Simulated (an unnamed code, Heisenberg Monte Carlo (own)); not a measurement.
**From J_ij to an ordering temperature, by hand: SmS**

Task: from a short table of exchange couplings for SmS, derive the molecular field and what follows from it.

Program: the unnamed code. Level of theory: PBE with U = 6 eV on Sm f; plane-wave spin-polarised DFT, collinear, default PAW files, exchange couplings from one run's states. Results are calculated unless marked as measured.

The database entry behind the starting cell differs from later determinations by our own check (inexact against later determinations), so it need not match the best structure at ambient conditions.

In doubt: a part-filled 4f shell, where there is one, can sit in one of many states (step 2), so energies may not be the lowest and differences between runs may mislead; derivatives with an open 4f shell can jump between states (step 2), which bears on fits and elastic values and exchange couplings and what follows from them.

## (1) The starting structure

The structure is cubic, space group Fm-3m (No. 225). The conventional cell has a = 5.880 Å, b = 5.880 Å, c = 5.880 Å, α = 90.00°, β = 90.00°, γ = 90.00°. Sm has 6 S at 2.94 Å nearest. Nearest to S lie 6 Sm at 2.94 Å. Farther neighbours and most contacts between anions are not listed.

## (2) The couplings

input.yaml

```yaml
crystal:
  lattice:
    - [0.0, 2.94, 2.94]
    - [2.94, 0.0, 2.94]
    - [2.94, 2.94, 0.0]
  atoms:
    - { symbol: Sm, position: [0.5, 0.5, 0.5], spin: 5.8 }
    - { symbol: S, position: [0.0, 0.0, 0.0] }
magnetization:
  spin_polarized: true
kpoints:
  mp_grid: { grid: [8, 8, 8] }
  band_path:
    path:
      - [0.0, 0.0, 0.0]
      - [0.5, 0.0, 0.5]
      - [0.625, 0.25, 0.625]
      - [0.375, 0.375, 0.75]
      - [0.0, 0.0, 0.0]
      - [0.5, 0.5, 0.5]
      - [0.5, 0.25, 0.75]
    npoints: 11
hamiltonian:
  xc: pbe
  hubbard:
    sites: [{ species: Sm, l: f, u_eff: 6.0, starting_ns: occupation_matrices }]
scf:
  occupations: { method: fermi_dirac, width: 0.1 }
  lower_state_search: "off"
output:
  write_bands: true
  eigenstates:
    nscf_kmesh: { grid: [8, 8, 8] }
    top_band: c33
    exchange_couplings: { magnetic: [{ species: Sm }] }
checkpoint:
  read: ground.run
```

Started as:

```console
> dft run input.yaml --threads 2 --pin off --max-ram 5120MiB --backend cpu --events-out ev --progress --plain --runs-dir out
```

Numbers of over 12 decimals in the logs are rounded to 6 here.

Log:

```text
Warning: crystal.symmetry: narrowed to the stabiliser of the occupation matrices — unitary ops 48 → 12; lowered by the specified shell (site 0, l: f); largest admitted image defect 1.6e-15, smallest excluded 5.1e-1 — at a splitting's scale: the group the occupation matrices' own texture admits
[...]
k-point 0 ↑: bands = [... 7 lower, 8.2533, 8.8104, 8.9171, 8.9936, 8.9936, 9.9547, 9.9547, 11.9579, ... 4 higher]
  k-point 1 ↑: bands = [... 7 lower, 7.6516, 8.8114, 8.9011, 8.9489, 8.9489, 9.6646, 9.6646, 12.0884, ... 4 higher]
  k-point 2 ↑: bands = [... 7 lower, 7.1924, 8.8137, 8.8496, 8.8496, 8.9367, 9.2722, 9.2722, 12.3842, ... 4 higher]
  k-point 64 ↓: bands = [... 7 lower, 7.4608, 11.9838, 15.2995, 15.9683, 16.1021, 16.3927, 16.9328, 18.1094, ... 4 higher]
Occupation matrices written to <dir>
[key lines of the parts left out:]
SCF converged after 14 iterations (12 of them on 18 bands)
Magnetization: 5.9999 μB (14.0000 up, 8.0000 down)
Free energy (F): -9150.362779 eV
Fermi energy:    10.002331 eV
```

It took 3.8 min on 2 threads of Arm Neoverse N1, shared host; peak memory 1.8 GiB; 7.4 min of CPU time.

This run about the ferromagnetic state, at constrained moments, gave the couplings below. The convention is E = −Σ J_ij e_i·e_j over ordered pairs of unit vectors, so every pair counts twice and J > 0 favours parallel moments. The Sm atoms that carry the moments see the same couplings, so one of them stands for all; s is +1 for neighbours whose moment is parallel in this state and −1 for opposed ones.

```
distance (Å)  neighbours z   s  J (meV)
        4.16             6  +1    0.723
        4.16             6  +1     0.64
        5.88             6  +1   0.0568
        7.20            24  +1  0.00776
        8.32            12  +1   0.0179
```

Shells beyond 8.32 Å are left out: from this cut on the running sum stays, over the next shells, within 2.5 % of the sum out to 11.0 Å, so closeness to the program's value is partly built in; the exercise shows the formula.

## (3) Mean-field temperature

Replace the neighbours of one spin by their thermal mean, ⟨e_j⟩ = s_j m ẑ. Since each pair enters the energy twice, the spin feels E = −h e_z with h = 2 J₀ m and J₀ = Σ z s J. A classical unit vector in this field has m = L(h/k_BT), and the Langevin function starts as L(x) ≈ x/3. A solution with m ≠ 0 first appears where 2 J₀/(3 k_BT) = 1.

| distance (Å) | z × s × J | term (meV) | running J₀ (meV) | 2 J₀/3k_B (K) |
| --- | --- | --- | --- | --- |
| 4.16 | 6 × (+1) × (0.723) | 4.34 | 4.34 | 33.6 |
| 4.16 | 6 × (+1) × (0.64) | 3.84 | 8.18 | 63.3 |
| 5.88 | 6 × (+1) × (0.0568) | 0.341 | 8.52 | 65.9 |
| 7.20 | 24 × (+1) × (0.00776) | 0.186 | 8.71 | 67.3 |
| 8.32 | 12 × (+1) × (0.0179) | 0.215 | 8.92 | 69.0 |

With k_B = 0.08617 meV/K: T = 2 × 8.920 / (3 × 0.08617) = 69.0 K. The program, summing all shells, gives 71.5 K.

## (4) Spin waves

A small precession e_i ∝ exp(iq·R_i) about the ferromagnet obeys ħω(q) = (2g/μ)[J(0) − J(q)], without damping, with g = 2, μ = 5.997 the moment in Bohr magnetons that a rotation carries, and J(q) = Σ J cos(q·R). At the point W, q = (0.500, 0.250, 0.750) in fractions of the reciprocal vectors:

| distance (Å) | z | Σ cos(q·R) | (z − Σ cos) × J (meV) |
| --- | --- | --- | --- |
| 4.16 | 6 | -2.00 | 5.78 |
| 4.16 | 6 | -2.00 | 5.12 |
| 5.88 | 6 | 2.00 | 0.227 |
| 7.20 | 24 | 8.00 | 0.124 |
| 8.32 | 12 | -4.00 | 0.286 |

The sum is 11.5 meV, so ħω = 4 × 11.54 / 5.997 = 7.70 meV. The program's branch has 7.96 meV there.

## (5) Spin-wave stiffness

For small q, 1 − cos(q·R) ≈ (q·R)²/2, and the mean over directions gives q²R²/6. So ħω = D q² with D = (4/μ) Σ z J R²/6 = 19.8 meV Å² from the listed shells; the program's fit gives 23.4 meV Å². The weight R² lets far shells count more here than in J₀, so the short table is less accurate for D.

## (6) A check against total energies

The energy of a collinear order is −Σ z s J a spin, with the signs s of that order. Summed by program over every pair out to 11.0 Å, against the free energies of self-consistent runs at a smearing of 0.1 eV (meV a magnetic atom, above «ferro +»; q in fractions of the reciprocal vectors of the smallest cell):

| typed order | from the couplings | self-consistent | largest moment (μB) |
| --- | --- | --- | --- |
| antiferro q=(0,0,1/2) +− | 8.78 | 8.39 | 5.82 |
| antiferro q=(0,1/2,1/2) +− | 11.4 | 10.7 | 5.82 |

## (7) What came out

```json
{
  "J₀ from the table": "8.92 meV",
  "mean-field temperature by hand": "69.0 K",
  "mean-field temperature of the program": "71.5 K",
  "magnon at W, by hand and by the program": "7.70 and 7.96 meV",
  "spin-wave stiffness, by hand and by the program": "19.8 and 23.4 meV Å²"
}
```

In words: The table gives J₀ = 8.92 meV and a mean-field temperature of 69.0 K, 3.5 % from the program's value. Summed by distance, the neighbours at 4.16 Å support the order most, with 8.18 meV. The couplings miss the energies of the other orders by up to 7 %; leaving out the last 1 Å of pairs moves the sums by up to 0.0542 meV. Fluctuations lower the estimate: 57.4 K by Tyablikov, 54.3 K by Monte Carlo (own code), smoothed heat-capacity peak and 59.5 K by its susceptibility peak, against 71.5 K in mean field.

Caveats: This exercise is set only for crystals whose listed pairs give the program's mean-field value within 4 %, so that agreement is no test of the method. Temperatures are for classical spins of fixed length. Couplings of f moments are uncertain: rigid ones can be several times the constrained ones, and both can miss. The cell is a database entry; whether it is the phase that this substance takes at low temperature was not checked, so the results belong to this structure alone. The program's own search for lower states was off in the run that this rests on. Compounds of Ce, Sm and Yb can be of mixed valence; a U then imposes a local moment that the real crystal need not have. Open f shells have many stationary orbital fillings and no spin–orbit coupling acts here, so the state need not be the lowest and spin-only moments miss the orbital part.

[Logs and program files are shortened in this print: banners, set-up blocks, solver, clock and traceback lines can be left out without a mark of their own.]

[Logs are printed without paths, hosts, clocks, repeated set-up lines and the standing remarks that a program may print on its own settings, such as how far it seeks lower states.]

[Hosts, paths, dates, database ids (printed as entryN), source tags and the programs' standing remarks are cut or masked in the printed files.]

[Where a cell is said to come from a database of computed structures, the database is the Materials Project.]
